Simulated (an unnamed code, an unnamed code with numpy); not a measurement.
# MgS under biaxial strain, [111] free, part 3 of 3

How do the gap, the valleys and the masses of MgS change in a film strained to its substrate, grown along [111]? The cell was relaxed beforehand at this level; its volume lies 0.1 % under that of the starting entry.

unnamed code; DFT r2SCAN, scalar-relativistic, plane waves, PAW; PAW set soft_1.

So far, gap on the ground-state mesh (eV): step 2 (tight relaxation) 4.14; step 10 (band edges, strain -1 %) 4.17; step 12 (band edges, strain +1 %) 4.00; step 14 (band edges, strain -1.5 %) 4.17; step 16 (band edges, strain +1.5 %) 3.93.

**17. Cell, strain -2 %**

The cell differs from the one that the last finished run ended in (a 3.996 → 4.019 Å, b 3.996 → 4.019 Å, c 3.996 → 4.019 Å, α 61.2 → 58.5°, β 61.2 → 58.5°, γ 61.2 → 58.5°).

Contents of input.yaml:

```yaml
crystal:
  lattice:
    - [0.0660096011, 2.8414567182, 2.8414567182]
    - [2.8414567182, 0.0660096011, 2.8414567182]
    - [2.8414567182, 2.8414567182, 0.0660096011]
  atoms:
    - { symbol: Mg, position: [0.0, 0.0, 0.0] }
    - { symbol: S, position: [0.25, 0.25, 0.25] }
kpoints:
  mp_grid: { grid: [6, 6, 6] }
hamiltonian:
  xc: r2scan
  pseudopotentials: { kind: paw, paw: { folder: soft_1 } }
scf:
  occupations: { method: gaussian, width: 0.02 }
output:
  forces: true
  stress: true
  eigenvalues: true
relax:
  adjacent_minimum: "off"
  f_tol: 0.001
  max_steps: 60
```

Started as:

```console
$ dft run input.yaml --threads 4 --pin off --max-ram 9216MiB --backend cpu --events-out ev --progress --plain --runs-dir out
```

Numbers of over 12 decimals in the logs are rounded to 6 here.

Output:

```text
[...]
Crystal: 2 atoms, lattice volume = 44.285 Å³
Basis set: ecut = 500 eV, 1123 PW (Γ), exchange–correlation on 120×120×120 points (64 copies of the dense FFT grid, shifted against one another)
Bands: 12, of which v1, the nominal top of the filled ones, is band 8 counted from 1 (7 counted from 0)
Symmetry: 6 space group operations
[...]
k-point 31: bands = [... 4 lower, -8.1122, -0.2722, 2.8130, 2.8130, 9.0846, 11.4540, 11.4540, 12.3763]
--- Relaxed structure (4 steps of the walk, 4 accepted, 0 SCFs on fresh bases) ---
  F+E_penalty+E_count = -2835.49387090 eV   max|allowed force component| = 3.013e-4 eV/Å
  atoms:
    - { symbol: Mg, position: [0.00220001, 0.00220001, 0.00220001] }
    - { symbol: S, position: [0.247800, 0.247800, 0.247800] }
[key lines of the parts left out:]
SCF converged after 2 iterations
Free energy (F): -2835.493871 eV
Fermi energy:    5.191901 eV
P = ⅓ Tr σ = 1.5608 GPa (15.608 kbar)
```

Wall time 3.3 s (4 threads of Intel Xeon Platinum 8559C (Emerald Rapids), shared host); peak memory 0.5 GiB; 11 s of CPU time.

With a free strain of +1.50 %, built into this cell, the stress on the free axis is gone.

**18. Band edges, strain -2 %**

Contents of input.yaml:

```yaml
crystal:
  lattice:
    - [0.0660096011, 2.8414567182, 2.8414567182]
    - [2.8414567182, 0.0660096011, 2.8414567182]
    - [2.8414567182, 2.8414567182, 0.0660096011]
  atoms:
    - { symbol: Mg, position: [0.0022000138, 0.0022000138, 0.0022000138] }
    - { symbol: S, position: [0.2477999862, 0.2477999862, 0.2477999862] }
kpoints:
  mp_grid: { grid: [6, 6, 6] }
hamiltonian:
  xc: r2scan
  pseudopotentials: { kind: paw, paw: { folder: soft_1 } }
scf:
  occupations: { method: gaussian, width: 0.01 }
  n_extra_bands: 8
output:
  eigenvalues: true
  eigenstates:
    kpoints:
      - [0.0, 0.0, 0.0]
      - [8.4046e-05, 0.003617855, 0.003617855]
      - [0.003617855, 8.4046e-05, 0.003617855]
      - [0.003617855, 0.003617855, 8.4046e-05]
      - [0.002617639, 0.002617639, 0.00511642]
      - [-0.00249878, 0.00249878, 0.0]
      - [0.002617639, 0.00511642, 0.002617639]
      - [-0.00249878, 0.0, 0.00249878]
      [... 204 more points cut here ...]
checkpoint:
  read: start.run
  write: ck
  compress: false
  write_wavefunctions: false
  write_every: 100000
```

Output:

```text
[...]
Crystal: 2 atoms, lattice volume = 44.285 Å³
Basis set: ecut = 500 eV, 1123 PW (Γ), exchange–correlation on 120×120×120 points (64 copies of the dense FFT grid, shifted against one another)
Bands: 16, of which v1, the nominal top of the filled ones, is band 8 counted from 1 (7 counted from 0)
Symmetry: 6 space group operations
[...]
k-points: 32 of 216 (time reversal used)
[...]
--- Band table (eV; the first three rows and the last of 32) ---
  k-point 0: bands = [... 4 lower, -8.7955, 2.8745, 3.1055, 3.1055, 7.2782, 11.3697, 11.8290, 11.8290, ... 4 higher]
  k-point 1: bands = [... 4 lower, -8.6270, 2.0041, 2.8162, 2.9990, 8.2459, 11.5376, 11.7195, 12.0731, ... 4 higher]
  k-point 2: bands = [... 4 lower, -8.2492, 0.4740, 2.6586, 2.8052, 8.8943, 11.3872, 11.6425, 12.0402, ... 4 higher]
  k-point 31: bands = [... 4 lower, -8.1122, -0.2722, 2.8130, 2.8130, 9.0846, 11.4540, 11.4540, 12.3763, ... 4 higher]
[key lines of the parts left out:]
SCF converged after 2 iterations
Free energy (F): -2835.493871 eV
Fermi energy:    5.191878 eV
```

The job ended after 2.6 s (4 threads; peak memory 0.47 GiB; 9.7 s of CPU time).

Principal masses from central differences at 0.008 and 0.03 1/Å; none where several bands meet, where no mass tensor could be fitted or where the gap at the point is too small for a parabola; further search points (duplicates, points on the flank of a listed extremum, points without a mass tensor) are left out. Band extrema:

```tsv
band	point	k1	k2	k3	valleys in the zone	degeneracy	E - E_VBM (eV)	direct gap there (eV)	m1 (m_e)	m2 (m_e)	m3 (m_e)	DOS mass of one valley (m_e)	conductivity mass (m_e)	non-parabolicity (1/eV)
conduction	Γ	0	0	0	1	1	4.173	4.173	0.257	0.287	0.287	0.276	0.276	-
conduction	X	0	0.5	0.5	3	1	4.204	5.25	0.353	0.419	0.578	0.441	0.432	-
valence	Γ	0	0	0	1	2	0	4.173	-	-	-	-	-	-
```

The gap is 4.173 eV, +33 meV against the first member of the series.

**19. Cell, strain +2 %**

The cell differs from the one that the last finished run ended in (a 4.019 → 3.992 Å, b 4.019 → 3.992 Å, c 4.019 → 3.992 Å, α 58.5 → 61.5°, β 58.5 → 61.5°, γ 58.5 → 61.5°).

input.yaml, the sections that differ from step 18:

```yaml
crystal:
  lattice:
    - [-0.0660096011, 2.8227210717, 2.8227210717]
    - [2.8227210717, -0.0660096011, 2.8227210717]
    - [2.8227210717, 2.8227210717, -0.0660096011]
  atoms:
    - { symbol: Mg, position: [0.0, 0.0, 0.0] }
    - { symbol: S, position: [0.25, 0.25, 0.25] }
scf:
  occupations: { method: gaussian, width: 0.02 }
output:
  forces: true
  stress: true
  eigenvalues: true
relax:
  adjacent_minimum: "off"
  f_tol: 0.001
  max_steps: 60
# kpoints, hamiltonian: as in step 18
# checkpoint: removed
```

Output:

```text
[...]
Crystal: 2 atoms, lattice volume = 46.559 Å³
Basis set: ecut = 500 eV, 1205 PW (Γ), exchange–correlation on 120×120×120 points (64 copies of the dense FFT grid, shifted against one another)
Bands: 12, of which v1, the nominal top of the filled ones, is band 8 counted from 1 (7 counted from 0)
Symmetry: 6 space group operations
[...]
k-point 31: bands = [... 4 lower, -8.3197, -0.3802, 2.1858, 2.1858, 8.1672, 10.5745, 10.5745, 11.7540]
--- Relaxed structure (4 steps of the walk, 4 accepted, 0 SCFs on fresh bases) ---
  F+E_penalty+E_count = -2835.49443647 eV   max|allowed force component| = 2.469e-4 eV/Å
  atoms:
    - { symbol: Mg, position: [-0.00214567, -0.00214567, -0.00214567] }
    - { symbol: S, position: [0.252146, 0.252146, 0.252146] }
[key lines of the parts left out:]
SCF converged after 2 iterations
Free energy (F): -2835.494436 eV
Fermi energy:    4.674222 eV
P = ⅓ Tr σ = -1.4320 GPa (-14.320 kbar)
```

Run time: 3.6 s. Hardware: 4 threads; peak memory 0.48 GiB.

With a free strain of -1.50 %, built into this cell, the stress on the free axis is gone.

**20. Band edges, strain +2 %**

Contents of input.yaml:

```yaml
crystal:
  lattice:
    - [-0.0660096011, 2.8227210717, 2.8227210717]
    - [2.8227210717, -0.0660096011, 2.8227210717]
    - [2.8227210717, 2.8227210717, -0.0660096011]
  atoms:
    - { symbol: Mg, position: [-0.0021456695, -0.0021456695, -0.0021456695] }
    - { symbol: S, position: [0.2521456695, 0.2521456695, 0.2521456695] }
kpoints:
  mp_grid: { grid: [6, 6, 6] }
hamiltonian:
  xc: r2scan
  pseudopotentials: { kind: paw, paw: { folder: soft_1 } }
scf:
  occupations: { method: gaussian, width: 0.01 }
  n_extra_bands: 8
output:
  eigenvalues: true
  eigenstates:
    kpoints:
      - [0.0, 0.0, 0.0]
      - [-8.4046e-05, 0.003594, 0.003594]
      - [0.003594, -8.4046e-05, 0.003594]
      - [0.003594, 0.003594, -8.4046e-05]
      - [0.002481912, 0.002481912, 0.005082684]
      - [-0.002600771, 0.002600771, 0.0]
      - [0.002481912, 0.005082684, 0.002481912]
      - [-0.002600771, 0.0, 0.002600771]
      [... 151 more points cut here ...]
checkpoint:
  read: start.run
  write: ck
  compress: false
  write_wavefunctions: false
  write_every: 100000
```

Output:

```text
[...]
Crystal: 2 atoms, lattice volume = 46.559 Å³
Basis set: ecut = 500 eV, 1205 PW (Γ), exchange–correlation on 120×120×120 points (64 copies of the dense FFT grid, shifted against one another)
Bands: 16, of which v1, the nominal top of the filled ones, is band 8 counted from 1 (7 counted from 0)
Symmetry: 6 space group operations
[...]
k-points: 32 of 216 (time reversal used)
[...]
--- Band table (eV; the first three rows and the last of 32) ---
  k-point 0: bands = [... 4 lower, -9.0383, 2.5532, 2.5532, 2.7428, 6.6057, 10.9747, 10.9747, 11.4544, ... 4 higher]
  k-point 1: bands = [... 4 lower, -8.8931, 1.5605, 2.4789, 2.6310, 7.5901, 10.8003, 11.2377, 11.6251, ... 4 higher]
  k-point 2: bands = [... 4 lower, -8.5714, 0.1358, 2.3428, 2.4622, 8.3605, 11.0001, 11.1775, 11.3453, ... 4 higher]
  k-point 31: bands = [... 4 lower, -8.3197, -0.3802, 2.1858, 2.1858, 8.1672, 10.5745, 10.5745, 11.7540, ... 4 higher]
[key lines of the parts left out:]
SCF converged after 2 iterations
Free energy (F): -2835.494436 eV
Fermi energy:    4.674228 eV
```

Run time: 2.4 s. Hardware: 4 threads; peak memory 0.46 GiB.

Principal masses from central differences at 0.008 and 0.03 1/Å; none where several bands meet, where no mass tensor could be fitted or where the gap at the point is too small for a parabola. Band extrema:

```tsv
band	point	k1	k2	k3	valleys in the zone	degeneracy	E - E_VBM (eV)	direct gap there (eV)	m1 (m_e)	m2 (m_e)	m3 (m_e)	DOS mass of one valley (m_e)	conductivity mass (m_e)	non-parabolicity (1/eV)
conduction	Γ	0	0	0	1	1	3.863	3.863	0.265	0.265	0.288	0.273	0.272	-
conduction	X	0	0.5	0.5	3	1	4.19	5.233	0.358	0.428	0.59	0.449	0.439	-
valence	Γ	0	0	0	1	1	0	3.863	0.283	3.11	3.11	1.4	0.718	-
```

The gap is 3.863 eV, -277 meV against the first member of the series.

**21. The series**

This step: DFT r2SCAN, scalar-relativistic, plane waves, PAW; PAW set soft_1 (unnamed code with numpy post-processing).

In-plane strain imposed, axis 111 free. Series, by row:

```tsv
imposed strain	strain of the first free axis	strain of the second free axis	pressure (GPa)	volume (Å³/atom)	gap (eV)	VBM	CBM	electron conductivity mass (m_e)	hole conductivity mass (m_e)	next valence level below the top (eV)	next conduction valley above the bottom (eV)
-0.02	0.01496	-	1.56	22.14	4.173	Γ	Γ	0.276	1.37	-	0.0316
-0.015	0.01122	-	1.16	22.29	4.171	Γ	Γ	0.275	1.42	-	0.0671
-0.01	0.00734	-	0.77	22.43	4.166	Γ	Γ	0.275	1.51	0.1089	0.1026
-0.005	0.00367	-	0.38	22.57	4.155	Γ	Γ	0.275	1.58	0.0532	0.14
0	0	-	-0.01	22.71	4.14	Γ	Γ	0.274	1.49	-	0.1778
0.005	-0.00367	-	-0.38	22.86	4.072	Γ	Γ	0.273	0.741	0.0507	0.2157
0.01	-0.00734	-	-0.74	23	4.002	Γ	Γ	0.273	0.729	0.0992	0.2536
0.015	-0.01122	-	-1.09	23.14	3.932	Γ	Γ	0.273	0.724	-	0.29
0.02	-0.01496	-	-1.43	23.28	3.863	Γ	Γ	0.272	0.718	-	0.3268
```

**22. What came out**

```yaml
strain_minus_2: gap 4.173 eV, electron conductivity mass 0.276 mₑ
strain_minus_1p5: gap 4.171 eV, electron conductivity mass 0.275 mₑ
strain_minus_1: gap 4.166 eV, electron conductivity mass 0.275 mₑ
strain_minus_0p5: gap 4.155 eV, electron conductivity mass 0.275 mₑ
strain_plus_0: gap 4.140 eV, electron conductivity mass 0.274 mₑ
strain_plus_0p5: gap 4.072 eV, electron conductivity mass 0.273 mₑ
strain_plus_1: gap 4.002 eV, electron conductivity mass 0.273 mₑ
strain_plus_1p5: gap 3.932 eV, electron conductivity mass 0.273 mₑ
strain_plus_2: gap 3.863 eV, electron conductivity mass 0.272 mₑ
```

What this shows: Under compression the gap changes by +16 meV for each per cent of compression (line through 5 points, worst residual 5 meV). Under tension the gap changes by -139 meV for each per cent of tension (line through 5 points, worst residual 0 meV). At small strain the free axis responds with -0.73 times the imposed strain. The strain splits the valence top: the next level lies 109 meV below it at -1 % and 99 meV below it at +1 %. Without spin–orbit coupling, spacings that are not well above its splitting, and the hole masses, are not those of the real crystal. The structure type is kept, and no dislocations or phase changes relieve the strain. Valleys keep the names that they have in the unstrained crystal. Masses in the series are curvatures where the edge is a single band and thermal averages where it is degenerate or crowded, so they are not all alike in kind. Semilocal functionals usually give gaps that are too small, and light masses that are too light along with them. The PAW files were made for PBE, whichever functional acts on the valence electrons.

[Launcher and loader lines and one remark on files are left out of these logs.]

[Logs are printed without paths, hosts, clocks, repeated set-up lines and the standing remarks that a program may print on its own settings, such as how far it seeks lower states.]

[Hosts, paths, dates, database ids (printed as entryN), source tags and the programs' standing remarks are cut or masked in the printed files.]
